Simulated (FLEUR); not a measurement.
Records of electronic-structure calculations.

```xyz
4
Lattice="0.000 3.095 3.095 3.095 0.000 3.095 6.191 6.191 0.000" Properties=species:S:1:pos:R:3 pbc="T T T" subject="EuSe: which magnetic order is lowest" method="PBE with U = 6.7 eV, J = 0.7 eV on Eu f; all-electron FLAPW, Dirac cores, scalar-relativistic bands (and 1 further level or step)" program="FLEUR MaX-R8.1" settings_of_one_run="kmax 3.6 1/bohr, gmax 10.8 1/bohr, muffin tin radii Eu: 2.8, Se: 2.8 bohr, lmax Eu: [10, 8], Se: [10, 8], hist occupations, smearing width 0.08 eV, mixer Anderson, mixing 0.05, max iterations 130, stop 0.0001 me/bohr³, collinear spin, 6×6×3 k-mesh, double counting FLL, mesh matched on, seeded occupations whole cubic f orbitals, Hund's first rule, starting moments 7 -7 0 0 μB" cost="5 runs, 7 min in all on 4 MPI ranks of Intel Xeon Platinum 8488C (Sapphire Rapids), shared host (the runs of this entry)" notes="This is the lowest of 3 finished starts, no proof of the ground state." lowest_state_found="antiferromagnetic (initial antiferro q=(0,0,1/2) +-)" largest_site_spin_moment="6.97 μB" next_finished_state="ferromagnetic, with opposed induced moments, 1.48 meV a seeded atom higher" orbital_moment_on_the_atom_of_largest_spin_along_its_spin_spin_orbit_run="-0.0064 μB" spin_plus_orbital_moment="Eu 6.96 μB"
Eu    0.000    0.000    0.000
Eu    3.095    3.095    0.000
Se    3.095    3.095    3.095
Se    6.191    6.191    3.095
```

[Logs and program files are shortened in this print: banners, set-up blocks, solver, clock and traceback lines can be left out without a mark of their own.]

[Logs are printed without paths, hosts, clocks, repeated set-up lines and the standing remarks that a program may print on its own settings, such as how far it seeks lower states.]

[Hosts, paths, dates, database ids (printed as entryN), source tags and the programs' standing remarks are cut or masked in the printed files.]

[Where a cell is said to come from a database of computed structures, the database is the Materials Project.]
